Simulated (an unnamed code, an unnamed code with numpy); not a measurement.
# GaN: gap against V/V0, fitted and tested on a withheld row

System: GaN, 1 Ga and 1 N in the cell, space group F-43m. Cell as run: a = 3.150, b = 3.150, c = 3.150 Å, angles 60.0, 60.0, 60.0°, 2 atoms. From the study “GaN: band edges against volume”.

Method: DFT LDA, scalar-relativistic, plane waves, PAW (unnamed code). Settings shared by all rows: cutoff 420 eV, 10×10×10 k-mesh. A parabola through the 4 points from -10.4 to 14.3 GPa with the conduction minimum at Γ gives a gap of 1.96 eV and a slope of 33 meV/GPa at zero pressure. Semilocal functionals usually give gaps that are too small, and light masses that are too light along with them. Spin–orbit coupling is left out, which can shift and split bands of the heavier elements.

Results; the value marked ? is withheld:

```
V/V0  gap (eV)
0.85     3.001
 0.9         ?
0.94     2.358
0.97     2.154
1.03     1.765
1.06     1.578
```

Q: Fit the rows given and predict the gap at V/V0 = 0.9.

**Law.** While the same band edges bound the gap, it moves smoothly with the deformation; a parabola in u = ln(V/0.97) holds the slope and its change. In symbols, E_g = c0 + c1 u + c2 u², with gap in eV.

**Fit.** Least squares on 5 rows gives c0 = 2.15463, c1 = -6.46443 and c2 = -0.41436.

```
V/V0          u  computed     fit  computed − fit
0.85   -0.13206     3.001  3.0011         -0.0001
0.94  -0.031416     2.358  2.3573          0.0007
0.97          0     2.154  2.1546         -0.0006
1.03   0.060018     1.765  1.7652         -0.0002
1.06   0.088728     1.578  1.5778          0.0002
```

The slope at u = 0 is -6.46 eV per unit of ln V, the volume deformation potential of the gap.

**Prediction.** At V/V0 = 0.9, u = -0.074901, so the law predicts 2.6365 eV. The computed value is 2.638 eV, 0.0015 above the prediction (0.1 % of it). The row lies between fitted rows, so this is an interpolation. The miss is 3.4 times the rms residual of the fit, 0.0004.

Wall times in the study that this comes from, which may hold more runs than are used here (unnamed code, LDA, GaN, 2 atoms, cutoff 420 eV), all on 4 threads of Intel Xeon 6975P-C (Granite Rapids), shared host:

| run | k-mesh | dense mesh | runs | wall time |
| --- | --- | --- | --- | --- |
| SCF | 8×8×8 | – | 1 | 0.26 s |
| cell relaxation | 10×10×10 | – | 2 | 0.57 to 3 s each |
| SCF | 10×10×10 | – | 6 | 0.3 to 0.39 s each |
| SCF, dense-mesh levels and bands, from a saved state | 10×10×10 | 18×18×18 | 4 | 0.94 to 0.98 s each |
| SCF and states at listed k-points, from a saved state | 10×10×10 | – | 6 | 0.64 to 0.77 s each |
| SCF, dense-mesh levels and bands, from a saved state | 10×10×10 | 20×20×20 | 2 | 1 to 1.1 s each |

[Launcher and loader lines and one remark on files are left out of these logs.]

[Logs are printed without paths, hosts, clocks, repeated set-up lines and the standing remarks that a program may print on its own settings, such as how far it seeks lower states.]

[Hosts, paths, dates, database ids (printed as entryN), source tags and the programs' standing remarks are cut or masked in the printed files.]
